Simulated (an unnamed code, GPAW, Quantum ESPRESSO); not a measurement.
# The (010) face of SrPb (16-atom slab): surface electronic structure, part 2 of 7

Wanted: the bands by layer, the work function or ionisation potential, and valence spectra of the (010) face of SrPb (16-atom slab).

What experiments report for this system:
- Band energy, surface Dirac point on Gamma-bar to X-bar line, energy below the Fermi level (binding energy): 20 meV (ARPES; flux-grown single crystal, cleaved in situ; 200 K; Surface-state crossing, not bulk; measured at 200 K to see bands above the Fermi level; depends on real cleavage surface, differs from ideal tight-binding surface calculation.). “Discovery of \^C2 rotation anomaly in topological crystalline insulator SrPb”, 2021, arxiv:2104.04717.

unnamed code, Quantum ESPRESSO 7.5 and GPAW 26.7.0; DFT, LDA, plane-wave PAW, default files, scalar-relativistic (the session's first sound run).

So far, work function, upper face (eV): step 3 (relaxation) 2.58.

### Step 4. Layer-resolved bands, DOS and potential

The main run: bands along the zone's path, each state's share in the top and middle regions, the DOS and the planar potential.

input.yaml

```yaml
crystal:
  lattice:
    - [5.018, 0.0, 0.0]
    - [0.0, 4.648, 0.0]
    - [0.0, 0.0, 35.57372]
  atoms:
    - { symbol: Sr, position: [1.0, 0.75, 0.7932998778] }
    - { symbol: Pb, position: [0.5, 0.25, 0.7817236245] }
    - { symbol: Pb, position: [0.5, 0.75, 0.7241993556] }
    - { symbol: Sr, position: [1.0, 0.25, 0.7076282631] }
    - { symbol: Sr, position: [0.5, 0.75, 0.6297740857] }
    - { symbol: Pb, position: [1.0, 0.25, 0.612764142] }
    - { symbol: Pb, position: [1.0, 0.75, 0.559132416] }
    - { symbol: Sr, position: [0.5, 0.25, 0.540567588] }
    - { symbol: Sr, position: [1.0, 0.75, 0.459432412] }
    - { symbol: Pb, position: [0.5, 0.25, 0.440867584] }
    - { symbol: Pb, position: [0.5, 0.75, 0.387235858] }
    - { symbol: Sr, position: [1.0, 0.25, 0.3702259143] }
    - { symbol: Sr, position: [0.5, 0.75, 0.2923717369] }
    - { symbol: Pb, position: [1.0, 0.25, 0.2758006444] }
    - { symbol: Pb, position: [1.0, 0.75, 0.2182763755] }
    - { symbol: Sr, position: [0.5, 0.25, 0.2067001222] }
kpoints:
  mp_grid: { grid: [8, 8, 1] }
scf:
  occupations: { method: fermi_dirac, width: 0.05 }
  n_extra_bands: 29
hamiltonian:
  xc: lda
  pseudopotentials: { kind: paw }
output:
  forces: true
  write_potential: true
  volumetric_format: []
  dos:
    projected: true
    de: 0.05
    e_range: [-30, 12]
    method: { smearing: { sigma: 0.15, scheme: gaussian } }
  eigenstates:
    kpoints:
      - [0.5, 0.0, 0.0]
      - [0.4375, 0.0, 0.0]
      - [0.375, 0.0, 0.0]
      - [0.3125, 0.0, 0.0]
      - [0.25, 0.0, 0.0]
      - [0.1875, 0.0, 0.0]
      # [... 28 more points ...]
      - [0.5, 0.1, 0.0]
      - [0.5, 0.05, 0.0]
    e_range: [-8.0, 4.0]
    unfold:
      supercell_matrix: [[1, 0, 0], [0, 1, 0], [0, 0, 1]]
      layers:
        axis: 3
        edges: [0.094258, 0.284086, 0.422613, 0.577387, 0.715913, 0.905741]
```

Started as:

```
> dft run input.yaml --threads 4 --pin off --max-ram 14336MiB --backend cpu --events-out ev --progress --plain --runs-dir out
```

Numbers of over 12 decimals in the logs are rounded to 6 here.

What it wrote:

```text
[...]
Crystal: 16 atoms, lattice volume = 829.709 Å³
Basis set: ecut = 420 eV, 16285 PW (Γ)
Bands: 125, of which v1, the nominal top of the filled ones, is band 96 counted from 1 (95 counted from 0)
Symmetry: 8 space group operations
[...]
k-points: 25 of 64
[...]
SCF iter   1: F=—  HF=-120382.295693 eV  |F-HF|=—  |Δ(HF+E_count)|=         —  Δρ=3.91e-3  dr2=5.61e-1  ethr=1.77e-3  ⟨swp⟩=12.7  Hψ=20213  notcnv=0  defer=152
[...]
SCF iter   8: F=-120382.264000 eV  HF=-120382.264000 eV  |F-HF|=1.73e-8  |Δ(HF+E_count)|=   5.27e-9  Δρ=1.14e-6  dr2=2.78e-8  ethr=5.21e-11  ⟨swp⟩=10.7  Hψ=22427  notcnv=0
SCF 1 converged in 8 iterations: F = -120382.264000 eV  dr2 = 2.78e-8
[...]
SCF converged after 8 iterations
Free energy (F): -120382.264000 eV
[...]
Internal energy: -120382.211326 eV  (E = F + TS)
E sigma→0 (E₀):  -120382.237663 eV
Entropy (-TS):   -0.052674 eV (-3.292 meV/atom)
Fermi energy:    5.056706 eV
[...]
--- Forces (eV/Å), atoms counted from 1 ---
  atom   1  Sr     0.00000000     0.00000000     0.01502381
  atom   2  Pb     0.00000000     0.00000000    -0.01307400
  atom   3  Pb     0.00000000     0.00000000     0.00859994
  atom   4  Sr     0.00000000     0.00000000    -0.01927932
  atom   5  Sr     0.00000000     0.00000000    -0.00412078
  atom   6  Pb     0.00000000     0.00000000     0.39054838
  atom   7  Pb     0.00000000     0.00000000    -0.61018967
  atom   8  Sr     0.00000000     0.00000000    -0.14833117
  atom   9  Sr     0.00000000     0.00000000     0.14833117
  atom  10  Pb     0.00000000     0.00000000     0.61018967
  atom  11  Pb     0.00000000     0.00000000    -0.39054838
  atom  12  Sr     0.00000000     0.00000000     0.00412078
  atom  13  Sr     0.00000000     0.00000000     0.01927932
  atom  14  Pb     0.00000000     0.00000000    -0.00859994
  atom  15  Pb     0.00000000     0.00000000     0.01307400
  atom  16  Sr     0.00000000     0.00000000    -0.01502381
  max |Σ_I F_I| component: 3.82e-17 eV/Å
--- Band table (eV; the first three rows and the last of 25) ---
  k-point 0: bands = [... 92 lower, 4.2963, 4.5643, 4.7807, 4.9789, 5.3410, 5.4520, 5.5525, 5.8137, ... 25 higher]
  k-point 1: bands = [... 92 lower, 5.2150, 5.2156, 5.4743, 5.4936, 5.5173, 5.5348, 5.6151, 5.6509, ... 25 higher]
  k-point 2: bands = [... 92 lower, 4.9414, 5.0024, 5.0253, 5.0742, 5.1702, 5.1839, 5.3393, 5.3668, ... 25 higher]
  k-point 24: bands = [... 92 lower, 3.4919, 3.4919, 3.5964, 3.5964, 5.3869, 5.3869, 5.4590, 5.4590, ... 25 higher]
```

Wall time 2.3 min (4 threads of Arm Neoverse V2, shared host); peak memory 4 GiB; 9.1 min of CPU time.

This step gave:

```
free energy                                    : -120382.2640 eV
energy at zero smearing                        : -120382.2377 eV
smearing term TS                               : 0.05267 eV
Fermi energy                                   : 5.057 eV
share of occupied states in no projected shell : 0.0141 of the occupied states in the window
DOS at the Fermi level                         : 6.566 states/eV/cell
work function, upper face                      : 2.575 eV
work function, lower face                      : 2.575 eV
```

A(k,E), total over k along the path and E. Zero: Fermi level.

Values in eV⁻¹, 12 rows by 16 columns, each cell a mean:
```
11.3 10.3  9.8 10.0  8.9  8.8  9.4  9.0  8.5  7.1  7.1  7.6  7.0  6.7  8.5 11.1
 6.5  8.6  8.8  8.7  8.4  7.4  4.9  3.8  3.9  4.8  3.8  3.1  4.2  7.1  7.3  6.1
 6.2  4.3  5.1  7.2  9.2  8.1  6.0  5.5  5.2  5.3  6.1  6.2  5.4  5.0  6.4  6.8
 1.8  3.6  5.9  5.0  4.8  5.8  6.4  4.9  4.3  3.5  2.8  2.8  3.1  2.5  1.4  1.5
 5.8  7.4  7.7  8.8  6.8  5.7  5.4  6.6  7.0  6.6  4.6  3.6  4.4  5.2  5.2  5.4
 6.1  4.3  4.2  4.1  4.8  3.6  4.0  2.7  2.3  4.0  7.7  9.8  8.0  6.2  6.5  6.4
 1.7  3.2  2.1  0.7  1.3  3.1  2.9  4.8  5.7  5.4  4.2  3.2  4.1  4.6  2.8  1.6
 3.0  1.3  0.4  0.3  0.3  0.8  1.9  1.7  1.3  0.8  0.5  0.4  0.5  0.9  2.2  3.1
 0.4  0.3  0.2  0.2  0.2  0.2  0.3  0.3  0.3  0.2  0.2  0.2  0.2  0.3  0.3  0.4
 0.3  0.2  0.2  0.2  0.2  0.2  0.2  0.1  0.1  0.1  0.1  0.1  0.1  0.2  0.2  0.3
 1.4  1.0  0.7  0.5  0.5  0.4  0.2  0.1  0.1  0.1  0.1  0.1  0.1  0.3  0.8  1.4
 2.5  2.9  3.2  3.3  3.3  3.2  2.1  0.2  0.1  0.1  0.1  0.1  0.7  3.0  3.1  2.6
```
Columns: k along the path (Å⁻¹) from 0 to 2.60 (not evenly spaced); rows upwards: E (eV) from -7.7 to 2.97.

A(k,E), top over k along the path and E. Zero: Fermi level.

Ten even steps from '_' (0.01 eV⁻¹) to '@' (2.52 eV⁻¹), each cell a mean:
```
@@%%**********##%%##++++******%%@@%%%%######****##################%%@@@@@@
@@@@@@%%****%%@@########****##**++++++++++++==++++====++++********##%%%%@@
++**########++++##****++**++--::::::::::--++++==--::::::::--++####**++++++
******####**==++++++++++========++++++++========++******####**++**%%******
**++--::::--++++==++##%%**++++++==============++++++++==----------++******
::::----::--++++++++##%%@@**==----==========------::::::--------::......::
__....::--++==----==--::--++**==--::::::::..........__..........__________
....::--++====++**--::....::--==++++====--::..............................
++++**########%%@@@@******++======++++****##**++==----========++++======++
####**==------==--==++----====--::........::--++##%%%%##++++++++++**######
::::......--::......::--......::::::....::::--==****######**======--::::::
______..--::__________::--::....::--============--::::::--====::....______
..::----..______________..::::::::--------::....__________....------::::..
--::..______________________........____________________________....::----
__________________________________________________________________________
__________________________________________________________________________
__________________________________________________________________________
__________________________________________________________________________
__________________________________________________________________________
__________________________________________________________________________
--------::::::............____________________________________..::::------
______....::::::::::::::------::__________________________..----::....____
```
Columns: k along the path (Å⁻¹) from 0 to 2.60 (not evenly spaced); rows upwards: E (eV) from -7.7 to 2.97.

A(k,E), middle over k along the path and E. Zero: Fermi level.

Ten even steps from '0' (0.01 eV⁻¹) to '9' (2.56 eV⁻¹), each cell a mean:
```
9998777897655667788655456787555567899
9889888666788876556776665444443323589
3455788888767643322223322111124555543
4556654566765543221222221111124565444
5432234656796444444433343334554346865
3332345445678643444444567887544432123
1112454333223565444433221112222111011
2234443332211235666542111111111111222
5555667887665544455577753323455565555
7787545555444543211112467886555555677
3321133323421123222223345677754455433
1011331000132212344444566545565321111
1233200000012222244444321101112443211
3321000000000122221110000000000012333
0000000000000000000000000000000000000
0000000000000000000000000000000000000
0000000000000000000000000000000000000
0000000000000000000000000000000000000
0000000000000000000000000000000000000
1111000000000000000000000000000000111
3334433333221100000000000000000123433
0000112222223331000000000000013321000
```
Columns: k along the path (Å⁻¹) from 0 to 2.60 (not evenly spaced); rows upwards: E (eV) from -7.7 to 2.97.

Peaks of A(k,E) at the labelled points: for each region the eleven nearest the zero at most, each over 6 % of that point's highest, and the highest may be left out; weight and spread sum the levels within three half widths or 0.3 eV, so near peaks share levels. Peaks of the spectral function, the first 40 of 83 rows:

```tsv
point	weight on	E (eV)	A (1/eV)	weight near the peak	rms spread of levels (eV)
X	total	-6.94	5.97	4	0.056
X	total	-3.46	6.393	4	0.041
X	total	-1.62	10.67	10	0.231
X	total	-1.16	7.432	10	0.259
X	total	0.7	7.209	8	0.242
X	total	1.12	8.471	10	0.345
X	total	1.54	6.058	8	0.406
X	total	2.48	12.38	16	0.3
X	top	-7	1.18	0.734	0.008
X	top	-3.44	1.298	0.804	0.035
X	top	-1.52	2.131	2.203	0.254
X	top	0.76	1.691	1.464	0.188
X	top	1.08	1.69	2.396	0.358
X	top	1.56	1.992	1.686	0.282
X	top	2.28	2.492	2.81	0.23
X	top	2.66	2.756	3.164	0.268
X	middle	-6.88	1.484	0.924	0.004
X	middle	-3.48	1.344	0.829	0.035
X	middle	-1.64	2.369	1.966	0.208
X	middle	-1.04	1.662	1.784	0.286
X	middle	0.58	1.534	1.781	0.286
X	middle	1.14	1.857	1.79	0.289
X	middle	2.46	2.586	3.642	0.336
X	middle	2.92	2.815	2.957	0.297
Γ	total	-7.3	5.232	4	0.101
Γ	total	-1.18	12.84	12	0.25
Γ	total	0.44	6.524	7	0.315
Γ	total	0.82	7.546	9	0.339
Γ	total	1.22	7.693	9	0.346
Γ	total	1.9	11.36	11	0.286
Γ	total	2.84	12.99	11	0.18
Γ	top	-7.34	1.066	0.725	0.071
Γ	top	-1.06	2.784	2.699	0.25
Γ	top	0.4	1.604	1.301	0.244
Γ	top	1.22	1.535	1.459	0.308
Γ	top	1.92	2.059	2.39	0.321
Γ	top	2.5	2.391	2.917	0.32
Γ	top	2.82	2.327	2.392	0.213
Γ	middle	-7.2	1.272	0.936	0.095
Γ	middle	-1.96	1.015	0.728	0.227
```

The DOS has structure finer than the step of the table below, so its rows give means over 1 eV, whole bins alone (the curve runs from -20.4 to 2.67 eV). Peaks (eV: height): total -17.9: 101, -16.5: 161; Pb 6p -1.2: 16.9, 0.4: 6.85; Pb 6s -9.7: 5.73, -8.5: 4.85, -7.9: 5.79, -7.4: 7.40; Sr 5s -2.9: 1.58, 0.5: 1.45, 1.4: 2.40, 2.3: 2.46.

* holds the states left over by the projection beside any projected weight of its own. DOS against E, zero at the Fermi level; means over each step; 7 of 8 lines; values in states/eV/cell:

```tsv
E (eV)	total	Pb 6p	Pb 6s	Sr 4d*	Sr 5s	Sr 5p	Pb 5d
-19	2.57	0.0242	0.00427	0	0.00414	0	0.0183
-18	45.4	0.489	0.0760	0	0.0761	0	0.659
-17	57.1	0.0617	0.0520	0	0.0311	0	56.4
-16	22.9	0.0216	0.0110	0	0.00567	0.00512	22.7
-15	0	0	0	0	0	0	0
-14	0	0	0	0	0	0	0
-13	0	0	0	0	0	0	0
-12	0	0	0	0	0	0	0
-11	0.00494	2.3e-4	0.00329	0	0.00135	3.7e-5	0
-10	4.34	0.311	3.33	0.0125	0.599	0.0667	0.0204
-9	3.95	0.426	3.20	0.0228	0.229	0.0506	0.0207
-8	3.56	0.394	3.02	0.0292	0.0776	0.0276	0.0152
-7	4.14	0.502	3.38	0.0333	0.195	0.0282	0.00708
-6	0	0	5.6e-5	0	0	7.1e-7	0
-5	0	0	0	0	0	0	0
-4	0.209	0.142	0.00219	0.00427	0.0593	0.00123	2.3e-4
-3	6.51	4.76	0.176	0.177	1.32	0.0739	0.0115
-2	11.1	8.95	0.400	0.517	1.07	0.151	0.0220
-1	12.0	10.1	0.220	1.15	0.376	0.137	0.0161
0	7.98	4.21	0.373	2.64	0.702	0.0337	0.0157
1	12.3	4.31	0.532	5.74	1.66	0.0338	0.0178
2	15.2	2.44	0.392	10.4	1.90	0.0191	0.0114
```

Simulated valence spectra by photon energy, shown to 13 eV, since a deeper line would dwarf them at some energies; the 100 % can be that line's tail at the edge; this run's widths, added to any smearing of the DOS itself: Gaussian 0.1 eV, Lorentzian 0.1 eV. Table of intensity by binding energy, zero at the Fermi level; values in % of the maximum within 13 eV:

```tsv
binding energy (eV)	21.2 eV	40.8 eV	1486.7 eV	5950 eV
-1	0.540	0.911	0.917	0.720
0	17.2	17.4	15.9	13.6
1	70.0	69.7	68.1	67.5
2	50.0	51.9	56.4	56.5
3	26.4	26.8	35.2	36.5
4	0.860	1.57	1.87	1.58
5	0.325	1.16	1.39	1.01
6	0.275	1.24	1.85	1.45
7	6.30	4.49	38.4	45.0
8	8.14	6.34	49.5	54.5
9	7.41	7.66	41.8	42.1
10	5.36	6.45	44.2	50.9
11	0.143	3.67	4.08	2.49
12	-	5.29	5.08	2.63
```

Maxima picked by a test of local sharpness, so broad peaks and shoulders can be missing; peaks within 0.45 eV of a curve's cut are left out. Valence peaks, by row:

```tsv
photon energy (eV)	binding energy (eV)	height (% of the maximum within 13 eV)	main shell	its share (%)
21.2	9.65	10.04	Pb 6s	67.37
21.2	9.05	8.229	Pb 6s	61.28
21.2	8.5	8.491	Pb 6s	61.91
21.2	7.95	9.32	Pb 6s	63.77
21.2	7.4	13.56	Pb 6s	61.84
21.2	1.25	100	Pb 6p	86.06
21.2	0.15	25.25	Pb 6p	58.48
40.8	18.4	2853	Sr 4p	96.95
40.8	16.55	10959	Pb 5d	99.71
40.8	9.65	9.625	Pb 5d	44.07
40.8	9.05	8.286	Pb 5d	44.13
40.8	8.55	7.547	Pb 5d	44.02
40.8	7.95	7.038	Pb 5d	40.35
40.8	7.4	8.995	Pb 6p	46.14
40.8	1.25	100	Pb 6p	85.21
40.8	0.15	25.25	Pb 6p	59.28
1487	18.35	1931	Sr 4p	96.6
1487	17.95	2394	Sr 4p	94.55
1487	16.55	9123	Pb 5d	99.41
1487	9.7	65.9	Pb 6s	84.8
1487	9.1	48.43	Pb 6s	84.27
1487	8.55	49.24	Pb 6s	85.73
1487	7.95	55.8	Pb 6s	88.1
1487	7.4	76.88	Pb 6s	88.56
1487	2.3	57.45	Pb 6p	77.67
1487	1.25	100	Pb 6p	86.08
1487	0.15	23.21	Pb 6p	64.83
5950	18	964.1	Sr 4p	92.38
5950	16.55	4545	Pb 5d	99.57
5950	9.75	70.6	Pb 6s	89.48
5950	9.15	51.37	Pb 6s	88.84
5950	8.55	53.98	Pb 6s	89.87
5950	7.95	61.01	Pb 6s	91.16
5950	7.4	83.4	Pb 6s	90.96
5950	2.3	59.79	Pb 6p	83.39
5950	1.25	100	Pb 6p	92.8
5950	0.15	20.19	Pb 6p	82
```

The planar mean, electrostatic potential oscillates, so the rows of the table below give means over windows of 3.11 Å about each position, cut where the curve ends. Its maxima inside the range that stand out by 2 % of the span (Å: eV): 8.7: -1.06, 11.9: 0.971, 14.7: -1.71, 17.8: 1.16, 20.9: -1.71, 23.7: 0.971, 26.8: -1.06. Its minima: 7.4: -14.5, 10.2: -13.5, 13.3: -13.4, 16.2: -13.1, 19.4: -13.1, 22.2: -13.4, 25.3: -13.5, 28.2: -14.5.

From the Fermi level. Planar mean, electrostatic potential against z; means over each step:

```tsv
z (Å)	planar mean, electrostatic potential (eV)
1.55	2.57
4.67	2.24
7.78	-6.08
10.89	-4.93
14.00	-6.53
17.11	-4.36
20.22	-6.70
23.33	-4.70
26.44	-7.26
29.55	-2.03
32.66	2.56
```

The broadened DOS, unweighted empty DOS by E, zero at the Fermi level; read off at these points:

E (eV), broadened DOS, unweighted empty DOS (states/eV/cell) and a bar:
```
    -0.93        0.0 
    -0.82        0.0 
    -0.62        0.0 
    -0.53        0.1 
    -0.33        0.6 #
    -0.23        1.3 ##
    -0.03        4.5 ########
     0.07        6.7 #############
     0.17        9.0 #################
     0.38       11.8 ######################
     0.47       12.2 #######################
     0.68       12.1 #######################
     0.78       12.0 ######################
     0.97       12.3 #######################
     1.07       12.5 #######################
     1.18       12.6 ########################
     1.38       12.4 #######################
     1.48       12.1 #######################
     1.68       12.2 #######################
     1.77       12.8 ########################
     1.98       14.9 ############################
     2.08       16.1 ##############################
```

Recipe: projected DOS times atomic cross section and asymmetry factor (linear light, 30° from the polarisation), occupied states only, Fermi edge at 300 K, a Lorentzian width of 0.1 eV growing by 0 eV per eV of binding energy, and a resolution of 0.1 eV. Each atom is damped by exp[−depth/(λ cos θ)], θ = 75° from the normal, λ from the universal curve. Curves are cut 10 eV under the photon energy, above any shell that the free atom's threshold puts out of reach, or at the lower edge of the window: 11.2 eV at 21.2 eV, 20.4 eV at 40.8 eV, 20.4 eV at 1486.7 eV and 20.4 eV at 5950 eV. A star in tables and legends marks shells that hold the states left over by the projection (1.4 % of the filled ones), a stand-in for orbitals that the files don't project on. Matrix elements of the solid and inelastic losses aren't modelled, nor non-dipole terms, which matter above 3 keV.

Share of each shell in the spectrum's area (%), by photon energy:

```tsv
shell	21.2 eV	40.8 eV	1486.7 eV	5950 eV
Sr 4p	0.0	17.4	23.3	15.7
Pb 6s	9.3	0.0	2.0	4.7
Pb 6p	77.4	1.9	2.1	4.6
Pb 5d	0.0	80.4	72.3	74.7
Sr 4d*	12.8	0.3	0.1	0.0
```

Cross sections used, in Mb an electron:

```tsv
shell	21.2 eV	40.8 eV	1486.7 eV	5950 eV
Sr 4p	-	0.63	0.0018	5.6e-5
Pb 6s	0.31	0.029	4.9e-4	4.6e-5
Pb 6p	0.99	0.16	2.8e-4	2.4e-5
Pb 5d	-	4.5	0.0037	1.5e-4
Sr 4d*	2.5	0.21	2.4e-4	1.8e-6
```

Regions along c: top from 25.5 to 32.2 Å, middle from 15.0 to 20.5 Å. The top region's edge passes close to a layer, so the weights are only a guide.

States with weight above 0.08 nearest the zero at X of the zone, within the window kept, -7.9 to 3.0 eV (levels that the program groups as degenerate share a row):

```tsv
E (eV)	weight, total	weight, top	weight, middle
-1.68	2.00	0.48	0.31
-1.61	2.00	0.00	0.83
-1.49	2.00	0.82	0.00
-1.18	2.00	0.47	0.24
-1.00	2.00	0.18	0.72
0.57	2.00	0.06	0.77
0.73	2.00	0.75	0.03
1.08	2.00	0.56	0.11
1.15	2.00	0.10	0.87
1.55	2.00	0.93	0.01
```

States with weight above 0.08 nearest the zero at Y of the zone, within the window kept, -7.9 to 3.0 eV (levels that the program groups as degenerate share a row):

```tsv
E (eV)	weight, total	weight, top	weight, middle
-1.03	2.00	0.32	0.49
-0.98	2.00	0.54	0.06
-0.88	2.00	0.53	0.44
-0.80	2.00	0.19	0.76
-0.05	2.00	0.20	0.67
0.27	2.00	0.48	0.23
0.60	2.00	0.47	0.31
0.91	2.00	0.21	0.64
1.37	2.00	0.93	0.00
2.19	2.00	0.26	0.50
```

States with weight above 0.08 nearest the zero at S of the zone, within the window kept, -7.9 to 3.0 eV (levels that the program groups as degenerate share a row):

```tsv
E (eV)	weight, total	weight, top	weight, middle
-2.00	2.00	0.72	0.01
-1.69	2.00	0.64	0.03
-1.57	2.00	0.14	1.21
-1.56	2.00	0.09	0.23
-1.46	2.00	0.84	0.17
0.33	2.00	0.18	0.20
0.40	2.00	0.05	1.53
0.51	2.00	0.21	0.09
0.98	2.00	0.81	0.08
1.32	2.00	0.92	0.07
```

The largest force component on a free atom is 0.019 eV/Å, so the atoms are at rest for these settings too. At the Fermi level the DOS is 6.57 states/eV a cell.

[end of part 2 of 7]

[Logs are printed without paths, hosts, clocks, repeated set-up lines and the standing remarks that a program may print on its own settings, such as how far it seeks lower states.]

[Hosts, paths, dates, database ids (printed as entryN), source tags and the programs' standing remarks are cut or masked in the printed files.]

[Maps of the electrostatic potential energy from the unnamed code leave out the sawtooth potential of an applied field or a dipole correction, so their vacuum need not be flat; work functions include it.]
